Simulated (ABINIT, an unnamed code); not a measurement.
**CsI (Pm-3m): one start, several treatments of the self-energy**

How much does the gap of CsI (Pm-3m) depend on the approximation to the self-energy?

Method: PBE and many-body steps on it, plane waves, in ABINIT 10.8.3.

Report form: the programs' logs are mostly left out.

## (1) The structure

Symmetry: Pm-3m, No. 221, cubic system. The conventional cell has a = 4.567 Å, b = 4.567 Å, c = 4.567 Å, α = 90.00°, β = 90.00°, γ = 90.00°. Cs has 8 I at 3.95 Å nearest. Nearest to I lie 8 Cs at 3.95 Å. Farther neighbours and most contacts between anions are not listed.

The cell and positions come from the Crystallography Open Database and are kept as given unless a step says otherwise. Spin-orbit coupling is left out unless a step names it.

## (2) Empty states on the mesh, 4×4×4 mesh, 578 bands

This step: ABINIT 10.8.3; DFT, PBE, plane waves, norm-conserving pseudopotentials.

The sums over transitions need many empty states on a uniform mesh; this step solves for them.

run.abi

```
acell 3*1.0 Angstrom
rprim 
  4.566700000000 0.000000000000 0.000000000000
  0.000000000000 4.566700000000 0.000000000000
  0.000000000000 0.000000000000 4.566700000000
ntypat 2
znucl 55 53
natom 2
typat 1 2
xred 
  0.000000000000 0.000000000000 0.000000000000
  0.500000000000 0.500000000000 0.500000000000
pp_dirpath "pseudos"
pseudos "Cs.upf, I.upf"
ecut 31
ngkpt 4 4 4
nshiftk 1
shiftk 0 0 0
kptopt 1
chksymbreak 0
iscf -2
irdden 1
istwfk *1
nband 578
nbdbuf 52
tolwfr 1e-09
nstep 60
prtvol 0
indata_prefix "in"
outdata_prefix "out"
tmpdata_prefix "tmp"
```

Launch:

```bash
> OMP_NUM_THREADS=1 mpirun -n 4 abinit run.abi > log
```

Elapsed: 14 min, on 4 MPI ranks of Arm Neoverse V1, shared host; peak memory 0.8 GiB; 58 min of CPU time.

This step gave:

```yaml
gap: 3.883 eV
k_of_the_valence_top: 0.5, 0.5, 0
k_of_the_conduction_bottom: 0, 0, 0
least_direct_gap: 3.969 eV
k_points_computed: 10
lowest_point_of_the_top_converged_band_above_the_valence_top: 170.3732 eV
```

On this mesh the gap is 3.883 eV.

The density comes from a self-consistent run that is not shown.

## (3) Screening, 4×4×4 mesh, 219 bands, screening to 212.2 eV

The RPA dielectric matrix is built and inverted for each q.

This step: RPA screening on PBE, plane waves, norm-conserving pseudopotentials.

run.abi, as its differences from that of step 2:

```diff
@@ -20,10 +20,11 @@
 chksymbreak 0
-iscf -2
-irdden 1
 istwfk *1
-nband 578
-nbdbuf 52
-tolwfr 1e-09
-nstep 60
-prtvol 0
+occopt 1
+irdwfk 1
+optdriver 3
+nband 219
+ecuteps 7.8
+inclvkb 2
+awtr 1
+symchi 1
 indata_prefix "in"
```

The job ended after 4 min (4 MPI ranks; peak memory 2.5 GiB).

Numbers from this step:

* ε∞ with local fields, on this mesh, along the program's q direction: 3.123
* the same without local fields: 3.803
* plasma frequency: 15.22 eV
* plane waves in the screening matrix: 691

Local fields lower ε∞ by 18 %.

## (4) G0W0, Godby-Needs plasmon pole

The self-energy is evaluated for the states that the input lists, and the levels follow from it, in one-shot runs by the linearised quasiparticle equation.

This step: G0W0 on PBE, plane waves, norm-conserving pseudopotentials.

run.abi, as its differences from that of step 3:

```diff
@@ -23,8 +23,17 @@
 irdwfk 1
-optdriver 3
+optdriver 4
 nband 219
+gwcalctyp 0
+ecutsigx 31
+symsigma 1
+nkptgw 2
+kptgw 
+  0.5000000000 0.5000000000 0.0000000000
+  0.0000000000 0.0000000000 0.0000000000
+bdgw 
+  6 10
+  6 11
 ecuteps 7.8
-inclvkb 2
-awtr 1
-symchi 1
+irdscr 1
+ppmodel 1
 indata_prefix "in"
```

Elapsed: 3 min, on 4 MPI ranks; peak memory 3.4 GiB.

This step gave:

* G0W0 gap on the points computed: 5.671 eV
* starting gap on the mesh: 3.883 eV
* k of the valence top: 0.5, 0.5, 0
* k of the conduction bottom: 0, 0, 0
* Z at the valence top: 0.8
* Z at the conduction bottom: 0.844
* least direct G0W0 gap on the computed points: 5.770 eV

The gap on the mesh goes from 3.88 eV to 5.67 eV, a correction of +1.79 eV.

## (5) G0W0, von der Linden-Horsch plasmon pole

run.abi, as its differences from that of step 4:

```diff
@@ -37,3 +37,3 @@
 irdscr 1
-ppmodel 1
+ppmodel 3
 indata_prefix "in"
```

The job ended after 83 s (4 MPI ranks; peak memory 2.9 GiB; 5.5 min of CPU time).

This step gave:

```yaml
g0w0_gap_on_the_points_computed: 5.769 eV
starting_gap_on_the_mesh: 3.883 eV
k_of_the_valence_top: 0.5, 0.5, 0
k_of_the_conduction_bottom: 0, 0, 0
z_at_the_valence_top: 0.841
z_at_the_conduction_bottom: 0.875
least_direct_g0w0_gap_on_the_computed_points: 5.87 eV
```

Against G0W0 in ABINIT (4×4×4 mesh, 219 bands, screening to 212.2 eV, Godby-Needs plasmon pole), the gap moves by +0.098 eV.

## (6) G0W0, Hybertsen-Louie plasmon pole

run.abi, as its differences from that of step 5:

```diff
@@ -37,3 +37,3 @@
 irdscr 1
-ppmodel 3
+ppmodel 2
 indata_prefix "in"
```

The job ended after 2.9 min (4 MPI ranks; peak memory 3.2 GiB).

Numbers from this step:

```yaml
g0w0_gap_on_the_points_computed: 5.796 eV
starting_gap_on_the_mesh: 3.883 eV
k_of_the_valence_top: 0.5, 0.5, 0
k_of_the_conduction_bottom: 0, 0, 0
least_direct_g0w0_gap_on_the_computed_points: 5.893 eV
```

Against G0W0 in ABINIT (4×4×4 mesh, 219 bands, screening to 212.2 eV, Godby-Needs plasmon pole), the gap moves by +0.125 eV.

## (7) One-shot Hartree-Fock

This step: one-shot Hartree-Fock on PBE, plane waves, norm-conserving pseudopotentials.

run.abi, as its differences from that of step 6:

```diff
@@ -24,4 +24,4 @@
 optdriver 4
-nband 219
-gwcalctyp 0
+nband 12
+gwcalctyp 5
 ecutsigx 31
@@ -35,5 +35,4 @@
   6 11
-ecuteps 7.8
-irdscr 1
-ppmodel 2
+ixc_sigma 40
+fftgw 31
 indata_prefix "in"
```

The job ended after 3.4 s (4 MPI ranks; peak memory 0.69 GiB).

Numbers from this step:

| Item | Value |
| --- | --- |
| quasiparticle gap on the points computed | 10.58 eV |
| starting gap on the mesh | 3.883 eV |
| k of the valence top | 0.5, 0.5, 0 |
| k of the conduction bottom | 0, 0, 0 |
| least direct quasiparticle gap on the computed points | 10.69 eV |

Against G0W0 in ABINIT (4×4×4 mesh, 219 bands, screening to 212.2 eV, Godby-Needs plasmon pole), the gap moves by +4.910 eV.

## (8) Screening, 4×4×4 mesh, 219 bands, screening to 212.2 eV

This step: RPA screening on PBE, plane waves, norm-conserving pseudopotentials.

run.abi, as its differences from that of step 7:

```diff
@@ -23,16 +23,14 @@
 irdwfk 1
-optdriver 4
-nband 12
-gwcalctyp 5
-ecutsigx 31
-symsigma 1
-nkptgw 2
-kptgw 
-  0.5000000000 0.5000000000 0.0000000000
-  0.0000000000 0.0000000000 0.0000000000
-bdgw 
-  6 10
-  6 11
-ixc_sigma 40
-fftgw 31
+optdriver 3
+nband 219
+ecuteps 7.8
+inclvkb 2
+awtr 1
+symchi 1
+gwcalctyp 2
+nfreqre 16
+freqremax 40 eV
+nfreqim 8
+spmeth 1
+nomegasf 120
 indata_prefix "in"
```

Elapsed: 11 min, on 4 MPI ranks; peak memory 4.5 GiB.

This step gave:

* ε∞ with local fields, on this mesh, along the program's q direction: 3.140
* the same without local fields: 3.825
* plasma frequency: 15.22 eV
* plane waves in the screening matrix: 691

## (9) G0W0, contour deformation

This step: G0W0 on PBE, plane waves, norm-conserving pseudopotentials.

run.abi, as its differences from that of step 8:

```diff
@@ -23,14 +23,17 @@
 irdwfk 1
-optdriver 3
+optdriver 4
 nband 219
+gwcalctyp 2
+ecutsigx 31
+symsigma 1
+nkptgw 2
+kptgw 
+  0.5000000000 0.5000000000 0.0000000000
+  0.0000000000 0.0000000000 0.0000000000
+bdgw 
+  6 10
+  6 11
 ecuteps 7.8
-inclvkb 2
-awtr 1
-symchi 1
-gwcalctyp 2
-nfreqre 16
-freqremax 40 eV
-nfreqim 8
-spmeth 1
-nomegasf 120
+irdscr 1
+gwmem 01
 indata_prefix "in"
```

It took 2 min on 4 MPI ranks; peak memory 2.9 GiB; 7.8 min of CPU time.

Numbers from this step:

- G0W0 gap on the points computed: 5.635 eV
- starting gap on the mesh: 3.883 eV
- k of the valence top: 0.5, 0.5, 0
- k of the conduction bottom: 0, 0, 0
- least direct G0W0 gap on the computed points: 5.734 eV

Against G0W0 in ABINIT (4×4×4 mesh, 219 bands, screening to 212.2 eV, Godby-Needs plasmon pole), the gap moves by −0.036 eV.

## (10) Side by side

Times are wall times on 4 MPI ranks of Arm Neoverse V1, shared host, good to a factor of about two. A run's time includes the screening step that it read.

```
                                     run   mesh  bands  screening cutoff (eV)  DFT gap (eV)  gap on the mesh (eV)  direct (eV)  ε∞ used     time
          G0W0, Godby-Needs plasmon pole  4×4×4    219                  212.2         3.883                 5.671        5.770     3.12  7.1 min
G0W0, von der Linden-Horsch plasmon pole  4×4×4    219                  212.2         3.883                 5.769        5.870     3.12  5.4 min
      G0W0, Hybertsen-Louie plasmon pole  4×4×4    219                  212.2         3.883                 5.796        5.893     3.12    7 min
                   one-shot Hartree-Fock  4×4×4      -                      -         3.883                10.581       10.690        -    3.4 s
               G0W0, contour deformation  4×4×4    219                  212.2         3.883                 5.635        5.734     3.14   13 min
```

## (11) Outcome

- G0W0, Godby-Needs plasmon pole: 5.671 eV
- G0W0, von der Linden-Horsch plasmon pole: 5.769 eV
- G0W0, Hybertsen-Louie plasmon pole: 5.796 eV
- one-shot Hartree-Fock: 10.581 eV
- G0W0, contour deformation: 5.635 eV
- known limits: not at the basis limit; no spin-orbit coupling

G0W0, von der Linden-Horsch plasmon pole: +0.098 eV against G0W0, Godby-Needs plasmon pole. G0W0, Hybertsen-Louie plasmon pole: +0.125 eV against G0W0, Godby-Needs plasmon pole. One-shot Hartree-Fock: +4.910 eV against G0W0, Godby-Needs plasmon pole. G0W0, contour deformation: −0.036 eV against G0W0, Godby-Needs plasmon pole. Bare exchange alone opens the gap to 10.58 eV; against G0W0, correlation takes back 4.91 eV. Bands and cutoff are finite, so the gap is not at the basis limit. The miss can reach some tenths of an eV and take either sign; the mesh is an error of its own. In the G0W0 runs levels were corrected at 2 k points alone, so a gap called «on the mesh» is the least over those, and an edge elsewhere would be missed. The many-body steps are scalar-relativistic: spin-orbit coupling is not in them.

[Paths, hosts, dates, memory and timing lines, banners, echoed tables and standing remarks are left out of the program output.]

[Logs are printed without paths, hosts, clocks, repeated set-up lines and the standing remarks that a program may print on its own settings, such as how far it seeks lower states.]

[Runs of the session that timed out or met a known fault of the program may be left out.]

[Hosts, paths, dates, database ids (printed as entryN), source tags and the programs' standing remarks are cut or masked in the printed files.]

[G0W0 gaps are taken among the corrected bands and points alone; a level outside them can change the order at an edge.]

[Where the unnamed code stands beside ABINIT at settings called matched, ABINIT's density can come from a denser mesh and the files from another edition; pairs whose starting gaps differed by over 0.03 eV were left out, so agreement reads better than it is.]
